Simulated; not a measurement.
**YZn (Fm-3m): following an unstable mode**

Aim: this structure of YZn (Fm-3m) is to be tested for unstable modes, and one is followed downhill.

Method: DFT PBEsol, scalar-relativistic, plane waves, PAW; PAW set soft_1.

## Step 1: Starting point

Symmetry: Fm-3m, No. 225, cubic system. The conventional cell has a = 5.830 Å, b = 5.830 Å, c = 5.830 Å, α = 90.00°, β = 90.00°, γ = 90.00°. Y has 6 Zn at 2.91 Å nearest. Nearest to Zn lie 6 Y at 2.91 Å. Farther neighbours are not listed.

## Step 2: Response at finite wavevector

The cell comes from relaxations at this level that are not shown. Stability and thermal properties need the whole zone. Linear response on a 4×4×4 q mesh gives force constants as far as a supercell of that size would.

input.yaml reads:

```yaml
crystal:
  lattice:
    - [0.0, 2.9149133251, 2.9149133251]
    - [2.9149133251, 0.0, 2.9149133251]
    - [2.9149133251, 2.9149133251, 0.0]
  atoms:
    - { symbol: "Y", position: [0.0, 0.0, 0.0] }
    - { symbol: Zn, position: [0.5, 0.5, 0.5] }
kpoints:
  mp_grid: { grid: [12, 12, 12] }
hamiltonian:
  xc: pbesol
  pseudopotentials: { kind: paw, paw: { folder: soft_1 }, xc_functional: pbe }
scf:
  occupations: { method: methfessel_paxton, width: 0.2 }
output:
  eigenvalues: true
phonons:
  method: dfpt
  qmesh: [4, 4, 4]
  temperatures: { t_max: 1000, t_step: 50 }
  qpath:
    path:
      - [[0.0, 0.0, 0.0], [0.5, 0.0, 0.5], [0.625, 0.25, 0.625]]
      - [[0.375, 0.375, 0.75], [0.0, 0.0, 0.0], [0.5, 0.5, 0.5], [0.5, 0.25, 0.75], [0.5, 0.0, 0.5]]
    npoints: 10
```

On the command line:

```
dft run input.yaml --threads 4 --pin off --max-ram 10240MiB --backend cpu --events-out ev --progress --plain --runs-dir out
```

Numbers of over 12 decimals in the logs are rounded to 6 here.

Log:

```text
Engine: dft, aarch64-unknown-linux-gnu
Pseudopotentials: kind: paw
Pseudopotential: Y, paw, valence charge 11, recommended cutoff 420 eV (normal), soft_1/Y.paw
Pseudopotential: Zn, paw, valence charge 12, recommended cutoff 420 eV (normal), soft_1/Zn.paw
Functional definition: PBEsol
  exchange = pbesol_x
  correlation = pbesol_c
Crystal: 2 atoms, lattice volume = 49.534 Å³
Basis set: ecut = 420 eV, 941 PW (Γ), exchange–correlation on 60×60×60 points (8 copies of the dense FFT grid, shifted against one another)
Bands: 16, of which v1, the nominal top of the filled ones, is band 12 counted from 1 (11 counted from 0)
Symmetry: 48 space group operations
k-points: 72 of 1728
Non-local potential: Y, projectors of the file, l = 0: 3, l = 1: 2, l = 2: 2, l = 3: 1
Non-local potential: Zn, projectors of the file, l = 0: 2, l = 1: 2, l = 2: 3, l = 3: 1
PAW form: soft (Blöchl's): semilocal exchange-correlation on the pseudo side does not see the compensation charge
PAW frozen core: Y, regenerated for the run's functional, and the local potential with it (the file was generated under x = pbe(κ = 0.804, μ = 0.219515), c = pbe(β = 0.066725))
PAW frozen core: Zn, regenerated for the run's functional, and the local potential with it (the file was generated under x = pbe(κ = 0.804, μ = 0.219515), c = pbe(β = 0.066725))
PAW one-centre angular grid: Y, 590 points (default); XC on 64 Gauss nodes
PAW one-centre angular grid: Zn, 590 points (default); XC on 64 Gauss nodes
Initial density: superposition of atomic densities (chi_scale 0.1, normalization cell, long waves kept (reshape's long-wave potential 0.00 eV rms))
Initial wavefunctions: pseudopotential atomic-orbital guess
Functional: x = pbesol(κ = 0.804, μ = 0.123457), c = pbesol(β = 0.046)
SCF iter   1: F=—  HF=-7076.818146 eV  |F-HF|=—  |Δ(HF+E_count)|=         —  Δρ=8.80e-2  dr2=2.95e0  ethr=3.10e-3  ⟨swp⟩=4.9  Hψ=6008  notcnv=0
preconditioner: auto → Kerker (q_TF=auto, 2.401 Å⁻¹)  [metal: Δε(μ)=0.002 eV  Ē_g=11.839 eV  σ=0.200 eV  W_gap=0.01  n_scr=14 (ndim 8)  ℏωp=24.2 eV  f_vac=0.000  D(μ)=2.15/eV (n_scr^D=14)]
SCF iter   2: F=—  HF=-7076.288757 eV  |F-HF|=—  |Δ(HF+E_count)|=   5.29e-1  S|Δr|=    0.00e0  Δρ=3.35e-2  dr2=1.90e-1  ethr=3.10e-3  ⟨swp⟩=2.1  Hψ=2592  notcnv=0  defer=7
SCF iter   3: F=—  HF=-7076.125488 eV  |F-HF|=—  |Δ(HF+E_count)|=   1.63e-1  S|Δr|=    0.00e0  Δρ=1.18e-2  dr2=1.10e-1  ethr=8.25e-4  ⟨swp⟩=2.0  Hψ=2555  notcnv=0  defer=7
SCF iter   4: F=—  HF=-7076.099871 eV  |F-HF|=—  |Δ(HF+E_count)|=   2.56e-2  S|Δr|=    0.00e0  Δρ=6.13e-3  dr2=1.26e-2  ethr=4.76e-4  ⟨swp⟩=2.0  Hψ=2089  notcnv=0  defer=7
SCF iter   5: F=—  HF=-7076.103324 eV  |F-HF|=—  |Δ(HF+E_count)|=   3.45e-3  S|Δr|=    0.00e0  Δρ=2.61e-3  dr2=1.93e-3  ethr=5.47e-5  ⟨swp⟩=2.0  Hψ=1749  notcnv=0  defer=7
SCF iter   6: F=—  HF=-7076.102859 eV  |F-HF|=—  |Δ(HF+E_count)|=   4.64e-4  S|Δr|=    0.00e0  Δρ=3.87e-4  dr2=6.64e-5  ethr=8.38e-6  ⟨swp⟩=2.0  Hψ=2021  notcnv=0  defer=7
SCF iter   7: F=—  HF=-7076.102849 eV  |F-HF|=—  |Δ(HF+E_count)|=   1.01e-5  S|Δr|=    0.00e0  Δρ=1.75e-4  dr2=9.77e-6  ethr=2.89e-7  ⟨swp⟩=1.7  Hψ=1229  notcnv=0  defer=7
SCF iter   8: F=—  HF=-7076.102848 eV  |F-HF|=—  |Δ(HF+E_count)|=   1.35e-6  S|Δr|=    0.00e0  Δρ=1.99e-5  dr2=1.28e-7  ethr=4.25e-8  ⟨swp⟩=2.0  Hψ=1553  notcnv=0  defer=7
SCF iter   9: F=—  HF=-7076.102848 eV  |F-HF|=—  |Δ(HF+E_count)|=   1.71e-7  S|Δr|=    0.00e0  Δρ=8.36e-7  dr2=2.12e-10  ethr=5.56e-10  ⟨swp⟩=2.0  Hψ=1678  notcnv=0  defer=7
SCF iter  10: F=-7076.102848 eV  HF=-7076.102848 eV  |F-HF|=1.82e-12  |Δ(HF+E_count)|=  1.44e-10  S|Δr|=    0.00e0  Δρ=1.58e-7  dr2=7.09e-12  ethr=1.00e-12  ⟨swp⟩=4.5  Hψ=6015  notcnv=0
SCF 1 converged in 10 iterations: F = -7076.102848 eV  dr2 = 7.09e-12
  greatest PAW one-centre occupation: 0.992 electrons in one spin orbital (limit 2), on the Y atom at site 0 (counted from 0), in its partial waves of l = 0
phonons: the bands overlap, so this run is a metal and interpolates without the dipole-dipole term. If the crystal is really an insulator or semiconductor, its LO-TO splitting is missing
NSCF: frozen V_eff on 72 k-points
NSCF: frozen V_eff on 163 k-points
DFPT response loops at q = (0, 0, 0) (fractional): preconditioner auto → Kerker (q_TF=auto, 2.401 Å⁻¹) (partly filled bands, converged f_vac=0.000); β = 1.00, the filter's whole step (`scf.mixing.beta` (0.50) is not read by the response loops under this deck's `scf.mixing.preconditioner`; to damp them name `kerker` or `kerker_dos`, under which they read `scf.mixing.beta`, and type it under 1.00, their step now; both keys bind the ground state too); Broyden in place of MSR1
NSCF: frozen V_eff on 1872 k-points
DFPT response loops at q = (0, 0, 0.25) (fractional): mixed as the last ones told, above
NSCF: frozen V_eff on 952 k-points
DFPT response loops at q = (0, 0, -0.5) (fractional): mixed as the last ones told, above
NSCF: frozen V_eff on 1020 k-points
DFPT response loops at q = (0, 0.25, 0.25) (fractional): mixed as the last ones told, above
NSCF: frozen V_eff on 3456 k-points
DFPT response loops at q = (0, 0.25, -0.5) (fractional): mixed as the last ones told, above
NSCF: frozen V_eff on 1872 k-points
DFPT response loops at q = (0, 0.25, -0.25) (fractional): mixed as the last ones told, above
NSCF: frozen V_eff on 560 k-points
DFPT response loops at q = (0, -0.5, -0.5) (fractional): mixed as the last ones told, above
NSCF: frozen V_eff on 1020 k-points
DFPT response loops at q = (0.25, -0.5, -0.25) (fractional): mixed as the last ones told, above
SCF converged after 10 iterations
Stability not checked: this state was not tested for a lower state beside it, because cold or Methfessel-Paxton smearing, or corrected tetrahedra, fill the levels in a way that the test cannot read (fill_not_monotonic; see scf.lower_state_search)
Free energy (F): -7076.102848 eV
Harris-Foulkes:  -7076.102848 eV  (|F-HF|=1.82e-12)
Internal energy: -7076.103072 eV  (E = F + TS)
E sigma→0 (E₀):  -7076.102904 eV
Entropy (-TS):   0.000224 eV (0.112 meV/atom)
Fermi energy:    9.061016 eV
--- Per-component energies (eV) ---
  E_band       = -95.731896
  E_kinetic    = 463.362308
  E_local      = -2612.870070  (includes V_loc(G=0)·N_el)
  E_nonlocal   = 843.522066
  E_hartree    = 959.716362
  E_xc         = -254.873795
  E_vxc        = -256.023286  (∫ρ·V_xc dr)
  E_paw        = -4620.102003  (= ΣΔE_a)
  E_vpaw       = -453.155302  (= ΣTr[D̂ρ^β])
  E_aug_tail   = -0.000221  (compensation charges beyond the density's cutoff)
  E_ewald      = -1855.803849
  E_core_change = 0.946129  (= ΣΔE_core)
  E_smearing   = 0.000224  (= −TS)
  E_closure    = 0.000000  (closes the sum)
  Σ components = -7076.102848   (vs F -7076.102848, Δ=0.00e0)
--- Band table (eV; the first three rows and the last of 72) ---
  k-point 0: bands = [... 8 lower, 1.8877, 2.4518, 10.7636, 10.7636, 10.7636, 11.8484, 11.8484, 14.1806]
  k-point 1: bands = [... 8 lower, 1.8933, 2.5640, 10.5168, 10.7635, 10.7635, 11.5793, 11.5793, 13.9236]
  k-point 2: bands = [... 8 lower, 1.9086, 2.8944, 9.8596, 10.5139, 10.5139, 11.4122, 11.4122, 13.4758]
  k-point 71: bands = [... 8 lower, 2.0111, 5.2571, 8.4477, 8.4477, 9.0287, 12.9229, 12.9229, 13.2213]
--- Phonons (Γ-DFPT): 2 representative perturbations + reference (Σ response iterations 7) ---
  ASR residual: 1.303e-4 → 0.000e0 eV/Å²; symmetrization residual: 3.740e-6 eV/Å²
  ASR residual per site (eV/Å²): 2.13e-5 1.30e-4
  Γ frequencies (cm⁻¹): 0.00 0.00 0.00 155.59 155.59 155.59
--- Phonons (arbitrary-q DFPT): 8 irreducible q on the 4×4×4 mesh ---
  q = [0.0000, 0.0000, 0.0000] (star 1, of the zone-centre solve; hermiticity 2.23e-6, symmetrization 2.24e-12): -0.00 0.00 0.00 155.59 155.59 155.59
  q = [0.0000, 0.0000, 0.2500] (star 8, 2 solved perturbations on 936 of 1728 k-point pairs; hermiticity 1.64e-6, symmetrization 5.95e-13): 68.07 68.07 70.61 144.65 144.65 147.83
  q = [0.0000, 0.0000, -0.5000] (star 4, 2 solved perturbations on 476 of 1728 k-point pairs; hermiticity 8.82e-14, symmetrization 3.24e-13): 107.22 107.22 112.31 120.31 125.97 125.97
  q = [0.0000, 0.2500, 0.2500] (star 6, 4 solved perturbations in 1608 linear systems a pass and spin channel, the states on 510 of 1728 k-point pairs; hermiticity 3.00e-6, symmetrization 1.96e-13): -41.43 -41.43 105.21 133.13 159.28 159.28
  q = [0.0000, 0.2500, -0.5000] (star 24, 4 solved perturbations in 5328 linear systems a pass and spin channel, the states on 1728 of 1728 k-point pairs; hermiticity 2.77e-6, symmetrization 1.30e-13): 26.00 36.75 40.81 153.94 155.90 163.37
  q = [0.0000, 0.2500, -0.2500] (star 12, 4 solved perturbations in 2892 linear systems a pass and spin channel, the states on 936 of 1728 k-point pairs; hermiticity 1.39e-6, symmetrization 1.95e-13): -61.32 100.50 112.72 130.94 132.77 166.66
  q = [0.0000, -0.5000, -0.5000] (star 3, 4 solved perturbations in 886 linear systems a pass and spin channel, the states on 280 of 1728 k-point pairs; hermiticity 1.51e-6, symmetrization 7.36e-13): -64.07 -64.07 -62.51 167.25 167.25 175.02
  q = [0.2500, -0.5000, -0.2500] (star 6, 4 solved perturbations in 1544 linear systems a pass and spin channel, the states on 510 of 1728 k-point pairs; hermiticity 5.02e-7, symmetrization 2.81e-13): -70.46 -70.46 104.65 123.33 167.30 167.30
  sum rule: each row above includes the acoustic sum rule's correction from the zone centre's row sums; it moved no ω² by more than (0.74 cm⁻¹)²
  mesh force constants: q→R imaginary residual 7.87e-18; ASR residual 1.303e-4 → 0.000e0 eV/Å²; symmetrization residual 6.217e-15 eV/Å²
  interpolated dispersion: 62 rows × 6 modes
  density of states and harmonic sums: on the 20×20×20 q-mesh, interpolated from the force constants of a 4×4×4 supercell (no non-analytic term)
  largest difference from the sums on the solved wave vectors: F 1.08e-1 eV, S 1.40e-4 and C_V 3.29e-5 eV/K
  zero-point energy: 0.036712 eV/cell   skipped modes (ω ≤ 0): 295, of them read as no rigid motion or as one in doubt: 292 (1.117e0 modes/cell left out, lowest -70.46 cm⁻¹)   left out of the sums: 1.86e-1 of the cell's modes: C_V's classical limit lies that fraction below 3 k_B per atom; for a crystal, a wire or a layer, F and S can be off by more, and a phonons.interpolated_qmesh denser along its periods is the remedy for the sampling
```

Wall time 5.8 min (4 threads of Arm Neoverse V1, shared host); peak memory 3.3 GiB; 23 min of CPU time.

This step gave:

```yaml
volume_per_atom: 24.77 Å³
gap_on_the_k_mesh: 0 eV
sum_rule_residual_before_enforcement: 1.30e-4 eV/Å²
lowest_frequency_on_the_path: -70.48 cm⁻¹
point_group: m-3m
highest_frequency_on_the_path_or_at_a_solved_wavevector: 175.0 cm⁻¹
highest_optical_mode_at_the_zone_centre_no_lo_to_term: 155.6 cm⁻¹
lowest_optical_zone_centre_mode: 155.6 cm⁻¹
lowest_mode_on_the_q_mesh_acoustic_modes_at_gamma_apart: -70.46 cm⁻¹
```

Frequencies (cm⁻¹) solved at each irreducible wavevector; negative means imaginary. Frequencies by wavevector, by row:

```csv
q in reciprocal lattice units,star,mode 1,mode 2,mode 3,mode 4,mode 5,mode 6
0 0 0,1,0,0,0,155.6,155.6,155.6
0 0 0.25,8,68.1,68.1,70.6,144.7,144.7,147.8
0 0 -0.5,4,107.2,107.2,112.3,120.3,126,126
0 0.25 0.25,6,-41.4,-41.4,105.2,133.1,159.3,159.3
0 0.25 -0.5,24,26,36.8,40.8,153.9,155.9,163.4
0 0.25 -0.25,12,-61.3,100.5,112.7,130.9,132.8,166.7
0 -0.5 -0.5,3,-64.1,-64.1,-62.5,167.2,167.2,175
0.25 -0.5 -0.25,6,-70.5,-70.5,104.7,123.3,167.3,167.3
```

Interpolated from a 4×4×4 q mesh. The phonon branches at the labelled points (cm⁻¹):

```csv
point,branch 1,branch 2,branch 3,branch 4,branch 5,branch 6
Γ,0,0,0,156,156,156
halfway,-41,-41,105,133,159,159
X,-64,-64,-62,167,167,175
halfway,-64,-54,-53,164,164,174
U,-67,18,33,156,157,171
jump to K,-67,18,33,156,157,171
halfway,-48,101,104,128,137,162
Γ,0,0,0,156,156,156
halfway,68,68,71,145,145,148
L,107,107,112,120,126,126
halfway,26,26,107,126,158,161
W,-70,-70,105,123,167,167
halfway,-68,-66,31,155,166,172
X,-64,-64,-62,167,167,175
```

The phonon branches as a text plot (rows in cm⁻¹):

```
    170 |         **************                        *********
    160 |*********     ****     *********            ****     *
    149 | **    *          *      ****   ****       **       *
    139 |   *               *** **           **    *        *
    129 |    ***               **              **********  *
    119 |                      *                 **      **
    109 |    ***             ****               ***********
     98 |                    ** *              *  *        *
     88 |   *   *           *    *            *    *
     78 |                   *                *      *
     68 |                  *      **        *       *       *
     57 |  *     *         *               *         *       *
     47 |                           *     *
     37 |                 *               *
     27 | *                          *   *            *
     16 |                 *          *  *
      6 |                *
     -4 |**                          ***
    -14 |  *                        *
    -24 |   *     **     *        **                          *
    -35 |    **         *        *                     *
    -45 |      **       *       *
    -55 |        ****  *       *                        *      *
    -65 |           ***********                          ********
         Γ           X  U|K            Γ         L        W     X
```

Symmetry leaves 8 wavevectors to solve. The lowest mode among them, the acoustic zeros apart, lies at q = (0.25, -0.5, -0.25) and is imaginary, 70.5i cm⁻¹, so the energy falls along it.

## Step 3: The mode frozen in, largest atomic shift 0 Å

The mode followed lies at q = (0.25, -0.5, -0.25) with frequency 70.5i cm⁻¹ and is 2-fold degenerate, the softest among the wavevectors solved. At small amplitude the distorted cell has space group no. 70 by a symmetry search on the positions. The undistorted cell that holds it gives the zero of energy on the same k mesh.

System of this step: YZn. The structure is cubic, space group Fm-3m (No. 225). Conventional cell: a = 5.830 Å, b = 5.830 Å, c = 5.830 Å, α = 90.00°, β = 90.00°, γ = 90.00°. Nearest to Y lie 6 Zn at 2.91 Å. Nearest to Zn lie 6 Y at 2.91 Å. Farther neighbours are not listed.

input.yaml, the sections that differ from step 2:

```yaml
crystal:
  lattice:
    - [0.0, 0.0, -5.8298266502]
    - [5.8298266502, 0.0, 0.0]
    - [2.9149133251, -5.8298266502, -2.9149133251]
  atoms:
    - { symbol: "Y", position: [0.75, 0.25, 0.5] }
    - { symbol: "Y", position: [0.25, 0.75, 0.5] }
    - { symbol: "Y", position: [0.5, 0.5, 0.0] }
    - { symbol: "Y", position: [0.0, 0.0, 0.0] }
    - { symbol: Zn, position: [0.5, 0.0, 0.0] }
    - { symbol: Zn, position: [0.0, 0.5, 0.0] }
    - { symbol: Zn, position: [0.25, 0.25, 0.5] }
    - { symbol: Zn, position: [0.75, 0.75, 0.5] }
kpoints:
  mp_grid: { grid: [8, 8, 8] }
output:
  forces: true
  stress: true
  eigenvalues: true
# hamiltonian, scf: as in step 2
# phonons: removed
```

Log:

```text
[...]
Crystal: 8 atoms, lattice volume = 198.138 Å³
Basis set: ecut = 420 eV, 3827 PW (Γ), exchange–correlation on 80×80×96 points (8 copies of the dense FFT grid, shifted against one another)
Bands: 56, of which v1, the nominal top of the filled ones, is band 46 counted from 1 (45 counted from 0)
Symmetry: 64 space group operations
[...]
k-points: 59 of 512
[...]
k-point 0: bands = [... 42 lower, 8.4476, 8.4476, 8.4476, 9.0282, 9.0282, 9.1115, 10.7637, 10.7637, ... 6 higher]
  k-point 1: bands = [... 42 lower, 8.3421, 8.6138, 8.6138, 9.1554, 9.3059, 9.3059, 10.6667, 10.7360, ... 6 higher]
  k-point 2: bands = [... 42 lower, 8.2898, 8.8244, 8.8244, 9.2852, 10.0277, 10.0277, 10.4159, 10.4423, ... 6 higher]
  k-point 58: bands = [... 42 lower, 7.0654, 7.0654, 9.0865, 9.0865, 9.0865, 9.0865, 9.3187, 9.3187, ... 6 higher]
[key lines of the parts left out:]
SCF converged after 9 iterations
Free energy (F): -28304.411257 eV
Fermi energy:    9.062408 eV
P = ⅓ Tr σ = -0.0197 GPa (-0.197 kbar)
```

Elapsed: 12 s, on 4 threads; peak memory 0.87 GiB; 47 s of CPU time.

Numbers from this step:

```
pressure                         : -0.01967 GPa
energy from the undistorted cell : 0 meV/atom
```

The run ends at a pressure of -0.02 GPa.

## Step 4: The mode frozen in, largest atomic shift 0.45 Å

The atoms are moved along the unstable eigenvector, the largest shift by 0.45 Å, with the cell fixed.

input.yaml, the sections that differ from step 3:

```yaml
crystal:
  lattice:
    - [0.0, 0.0, -5.8298266502]
    - [5.8298266502, 0.0, 0.0]
    - [2.9149133251, -5.8298266502, -2.9149133251]
  atoms:
    - { symbol: "Y", position: [0.7008461418, 0.2991538582, 0.5] }
    - { symbol: "Y", position: [0.2991538582, 0.7008461418, 0.5] }
    - { symbol: "Y", position: [0.5491538582, 0.4508461418, 0.0] }
    - { symbol: "Y", position: [-0.0491538582, 0.0491538582, 0.0] }
    - { symbol: Zn, position: [0.4454189514, -0.0545810486, 0.0] }
    - { symbol: Zn, position: [0.0545810486, 0.5545810486, 0.0] }
    - { symbol: Zn, position: [0.1954189514, 0.1954189514, 0.5] }
    - { symbol: Zn, position: [0.8045810486, 0.8045810486, 0.5] }
# kpoints, hamiltonian, scf, output: as in step 3
```

Log:

```text
[...]
Crystal: 8 atoms, lattice volume = 198.138 Å³
Basis set: ecut = 420 eV, 3827 PW (Γ), exchange–correlation on 80×80×96 points (8 copies of the dense FFT grid, shifted against one another)
Bands: 56, of which v1, the nominal top of the filled ones, is band 46 counted from 1 (45 counted from 0)
Symmetry: 8 space group operations
[...]
k-points: 95 of 512
[...]
k-point 0: bands = [... 42 lower, 8.2993, 8.3282, 8.6134, 9.0790, 9.2369, 9.2466, 10.0442, 10.4359, ... 6 higher]
  k-point 1: bands = [... 42 lower, 8.1869, 8.4659, 8.6208, 9.2574, 9.3093, 9.4567, 10.0749, 10.3618, ... 6 higher]
  k-point 2: bands = [... 42 lower, 8.1583, 8.6375, 8.7925, 9.2644, 9.8785, 9.8939, 10.1719, 10.2382, ... 6 higher]
  k-point 94: bands = [... 42 lower, 7.9208, 7.9208, 8.7108, 8.7108, 9.4412, 9.4412, 9.5178, 9.5178, ... 6 higher]
[key lines of the parts left out:]
SCF converged after 9 iterations
Free energy (F): -28304.897592 eV
Fermi energy:    9.151303 eV
P = ⅓ Tr σ = -2.2842 GPa (-22.842 kbar)
```

Elapsed: 18 s, on 4 threads; peak memory 1.1 GiB.

This step gave:

| Item | Value |
| --- | --- |
| pressure | -2.284 GPa |
| energy from the undistorted cell | -60.45 meV/atom |

The energy, extrapolated to zero smearing, is -60.45 meV/atom against the undistorted cell.

The run ends at a pressure of -2.28 GPa, with forces up to 0.29 eV/Å.

## Step 5: Energy along the mode, all amplitudes (two of the runs are shown above)

An imaginary frequency means negative curvature, so the energy should fall and then rise again as anharmonic terms take over.

This step gave:

| Item | Value |
| --- | --- |
| depth at the lowest point sampled | 60.45 meV/atom |
| largest atomic shift at that point | 0.45 Å |

Energy from the parent against largest atomic shift:

```csv
largest atomic shift (Å),energy from the parent (meV/atom)
0.000,0
0.040,-1.01
0.080,-3.98
0.140,-11.6
0.220,-26.1
0.320,-45.6
0.450,-60.5
0.600,-40.4
```

Displacement at unit largest shift by atom:

```csv
atom,x (Å),y (Å),z (Å),size
Y1,0.637,0.000,0.637,0.901
Y2,-0.637,0.000,-0.637,0.901
Y3,-0.637,0.000,-0.637,0.901
Y4,0.637,0.000,0.637,0.901
Zn5,-0.707,0.000,0.707,1.000
Zn6,0.707,0.000,-0.707,1.000
Zn7,-0.707,0.000,0.707,1.000
Zn8,0.707,0.000,-0.707,1.000
```

The lowest of the steps tried is at 0.45 Å, 60.5 meV/atom below the parent; the bottom of the well need not coincide with a step.

(Continued in part 2 of 2.)

[Logs are printed without paths, hosts, clocks, repeated set-up lines and the standing remarks that a program may print on its own settings, such as how far it seeks lower states.]

[Hosts, paths, dates, database ids (printed as entryN), source tags and the programs' standing remarks are cut or masked in the printed files.]
